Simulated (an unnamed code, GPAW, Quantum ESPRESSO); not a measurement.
# Monolayer MgCl2: surface electronic structure, part 3 of 9

Aim: the bands that angle-resolved photoemission would see on monolayer MgCl2, and the vacuum level.

unnamed code, Quantum ESPRESSO 7.5 and GPAW 26.7.0; DFT, LDA, plane-wave PAW, default files, scalar-relativistic (the session's first sound run).

So far, gap on the k-mesh (eV): step 2 (the crystal that the slab is cut from) 3.92.

**4. Layer-resolved bands, DOS and potential (continued)**

The intensity has structure finer than the step of the table below, so its rows give means over 1 eV, whole bins alone (the curve runs from -16.8 to 1.42 eV). Peaks (eV: height): Cl K-beta -1.6: 99.8; Cl K-beta, E along x -1.7: 109; Cl K-beta, E along y -1.2: 76.2; Cl K-beta, E along z -1.5: 122; Cl L2,3 -13.4: 99.8.

Shapes are the site's partial DOS without matrix elements, which overweights lines from ligand s bands. Intensity against emission energy less the core level's binding energy, zero at the valence-band maximum; means over each step; values in % of the unpolarised maximum:

```
emission energy less the core level's binding energy (eV)  Cl K-beta  Cl K-beta, E along x  Cl K-beta, E along y  Cl K-beta, E along z  Cl L2,3  Mg L2,3
                                                      -16      0.314                 0.281                 0.296                 0.366     17.1     8.94
                                                      -15      0.448                 0.358                 0.406                 0.579     56.8     30.5
                                                      -14      0.572                 0.445                 0.500                 0.772     88.1     26.7
                                                      -13      0.617                 0.512                 0.534                 0.803     77.7     17.8
                                                      -12      0.601                 0.570                 0.573                 0.660     22.2     5.26
                                                      -11      0.696                 0.698                 0.694                 0.695     8.14     2.23
                                                      -10      0.887                 0.906                 0.903                 0.852     4.24     1.40
                                                       -9       1.21                  1.24                  1.25                  1.13     2.62     1.13
                                                       -8       1.78                  1.83                  1.89                  1.61     1.80     1.19
                                                       -7       2.96                  3.03                  3.31                  2.54     1.35     1.77
                                                       -6       6.46                  6.38                  8.13                  4.88     1.18     5.08
                                                       -5       21.1                  21.2                  28.2                  13.9     2.30     51.6
                                                       -4       44.6                  50.5                  42.0                  41.4     4.66     74.3
                                                       -3       60.9                  66.5                  48.9                  67.3     1.93     12.5
                                                       -2       82.6                  94.1                  62.0                  91.7     1.28     18.0
                                                       -1       69.2                  56.9                  74.0                  76.8    0.820     5.40
                                                        0       24.1                  11.5                  45.7                  15.2    0.418     1.09
```

Window up to 8.3 eV. Shell moments, by row:

```
element  shell  occupied states an atom  centre of occupied part (eV)  rms width of occupied part (eV)  centre up to the window's top (eV)  rms width up to the window's top (eV)
     Cl     3s                    1.935                        -13.58                              1.8                              -13.04                                  3.668
     Cl     3p                    5.704                        -2.372                            1.354                              -2.057                                  2.105
     Mg     3s                   0.5286                        -7.894                            5.062                               1.818                                  7.052
     Mg    3p*                   0.1859                        -2.638                             1.23                                6.98                                  1.918
```

Table of broadened DOS, unweighted empty DOS by E, zero at the valence-band maximum; read off at these points:

E (eV), broadened DOS, unweighted empty DOS (states/eV/cell) and a bar:
```
    -0.93       0.00 
    -0.73       0.00 
    -0.43       0.00 
    -0.23       0.00 
    -0.03       0.00 
     0.27       0.00 
     0.47       0.00 
     0.67       0.00 
     0.97       0.00 
     1.17       0.00 
     1.37       0.00 
     1.67       0.00 
     1.87       0.00 
     2.07       0.00 
     2.37       0.00 
     2.57       0.00 
     2.77       0.00 
     3.07       0.00 
     3.27       0.00 
     3.47       0.00 
     3.67       0.00 
     3.97       0.00 
     4.17       0.02 
     4.37       0.07 
     4.67       0.19 #
     4.87       0.35 ##
     5.07       0.60 ###
     5.37       1.35 #######
     5.57       2.22 ###########
     5.77       3.01 ###############
     6.07       4.24 ######################
     6.27       4.51 #######################
     6.47       4.02 #####################
     6.77       4.34 ######################
     6.97       5.14 ##########################
     7.17       5.54 ############################
     7.47       5.80 ##############################
     7.67       5.86 ##############################
```

The spectra weight each projected shell by its atomic cross section (Dirac–Hartree–Slater) and angular factor, for linear light with the analyser at 0° from the polarisation. Broadening, on top of any smearing of the DOS itself: a Gaussian of 0.45 eV and a Lorentzian of 0.05 eV plus 0.08 times the binding energy (full widths), Fermi edge at 300 K. Each atom is damped by exp[−depth/(λ cos θ)], θ = 30° from the normal, λ from the universal curve. Curves are cut 10 eV under the photon energy, above any shell that the free atom's threshold puts out of reach, or at the lower edge of the window: 11.2 eV at 21.2 eV, 16.8 eV at 40.8 eV, 16.8 eV at 1486.7 eV, 16.8 eV at 5950 eV and 16.8 eV at 8047.8 eV. A star in tables and legends marks shells that hold the states left over by the projection (1.1 % of the filled ones), a stand-in for orbitals that the files don't project on. Dipole terms alone, which is rough above 3 keV; no background, satellites or final-state effects.

Share of each shell in the spectrum's area (%), by photon energy:

| shell | 21.2 eV | 40.8 eV | 1486.7 eV | 5950 eV | 8047.8 eV |
| --- | --- | --- | --- | --- | --- |
| Cl 3s | 0.0 | 63.4 | 59.5 | 86.7 | 90.1 |
| Cl 3p | 99.9 | 32.4 | 39.3 | 12.0 | 8.7 |
| Mg 3s | 0.1 | 3.7 | 1.2 | 1.3 | 1.3 |

Cross sections used, in Mb an electron:

```
shell  21.2 eV  40.8 eV  1486.7 eV  5950 eV  8047.8 eV
Cl 3s        -     0.19     0.0012   4.5e-5     2.0e-5
Cl 3p      2.7     0.12     3.8e-4   4.0e-6     1.4e-6
Mg 3s     0.12    0.085     1.8e-4   4.8e-6     2.0e-6
```

Regions along c: top from 10.4 to 15.0 Å, middle from 8.7 to 9.9 Å. The top region's edge passes close to a layer, so the weights are only a guide.

States with weight above 0.08 nearest the zero at X of the zone, within the window kept, -5.0 to 7.5 eV (levels that the program groups as degenerate share a row):

| E (eV) | weight, total | weight, top | weight, middle |
| --- | --- | --- | --- |
| -4.04 | 2.00 | 0.46 | 0.54 |
| -3.01 | 2.00 | 0.52 | 0.41 |
| -2.20 | 2.00 | 0.76 | 0.09 |
| -2.16 | 2.00 | 0.39 | 0.32 |
| -1.36 | 2.00 | 0.66 | 0.27 |
| -0.15 | 2.00 | 0.87 | 0.03 |
| 5.71 | 2.00 | 0.37 | 0.68 |
| 6.80 | 2.00 | 0.42 | 0.72 |
| 7.53 | 2.00 | 0.68 | 0.25 |

States with weight above 0.08 nearest the zero at Γ of the zone, within the window kept, -5.0 to 7.5 eV (levels that the program groups as degenerate share a row):

| E (eV) | weight, total | weight, top | weight, middle |
| --- | --- | --- | --- |
| -3.45 | 1.00 | 0.30 | 0.07 |
| -3.11 | 1.00 | 0.27 | 0.29 |
| -2.31 | 1.00 | 0.20 | 0.17 |
| -2.05 | 1.00 | 0.20 | 0.15 |
| -1.50 | 1.00 | 0.32 | 0.14 |
| -1.36 | 1.00 | 0.32 | 0.15 |
| -1.23 | 1.00 | 0.34 | 0.08 |
| -1.20 | 1.00 | 0.37 | 0.06 |
| -0.19 | 1.00 | 0.44 | 0.02 |
| 0.00 | 1.00 | 0.43 | 0.01 |

States with weight above 0.08 nearest the zero at Y of the zone, within the window kept, -5.0 to 7.5 eV (levels that the program groups as degenerate share a row):

| E (eV) | weight, total | weight, top | weight, middle |
| --- | --- | --- | --- |
| -3.53 | 1.00 | 0.17 | 0.23 |
| -3.05 | 1.00 | 0.29 | 0.28 |
| -3.03 | 1.00 | 0.31 | 0.22 |
| -2.44 | 1.00 | 0.22 | 0.12 |
| -2.27 | 1.00 | 0.39 | 0.05 |
| -1.86 | 1.00 | 0.42 | 0.02 |
| -1.74 | 1.00 | 0.33 | 0.07 |
| -1.72 | 1.00 | 0.34 | 0.08 |
| -1.70 | 1.00 | 0.40 | 0.10 |
| -1.25 | 1.00 | 0.37 | 0.14 |

States with weight above 0.08 nearest the zero at S of the zone, within the window kept, -5.0 to 7.5 eV (levels that the program groups as degenerate share a row):

| E (eV) | weight, total | weight, top | weight, middle |
| --- | --- | --- | --- |
| -4.96 | 2.00 | 0.40 | 0.42 |
| -3.78 | 2.00 | 0.51 | 0.41 |
| -2.19 | 2.00 | 0.48 | 0.51 |
| -1.90 | 2.00 | 0.72 | 0.16 |
| -1.46 | 2.00 | 0.75 | 0.09 |
| -1.33 | 2.00 | 0.77 | 0.16 |
| 5.58 | 2.00 | 0.42 | 0.53 |
| 6.34 | 2.00 | 0.41 | 0.65 |
| 7.41 | 2.00 | 0.55 | 0.66 |

The largest force component on a free atom is 0.078 eV/Å. The relaxation held a dispersion term that this run leaves out, so the two needn't agree; the term doesn't enter the levels.

The run (unnamed code, SCF, states at listed k-points, fields at the nuclei and DOS, LDA, MgCl2, 6 atoms, k-mesh 4×8×1, cutoff 420 eV) took 7.7 s on 4 threads of Intel Xeon 6975P-C (Granite Rapids), shared host.

(Part 3 of 9 ends here.)

[Logs are printed without paths, hosts, clocks, repeated set-up lines and the standing remarks that a program may print on its own settings, such as how far it seeks lower states.]

[Hosts, paths, dates, database ids (printed as entryN), source tags and the programs' standing remarks are cut or masked in the printed files.]

[Maps of the electrostatic potential energy from the unnamed code leave out the sawtooth potential of an applied field or a dipole correction, so their vacuum need not be flat; work functions include it.]
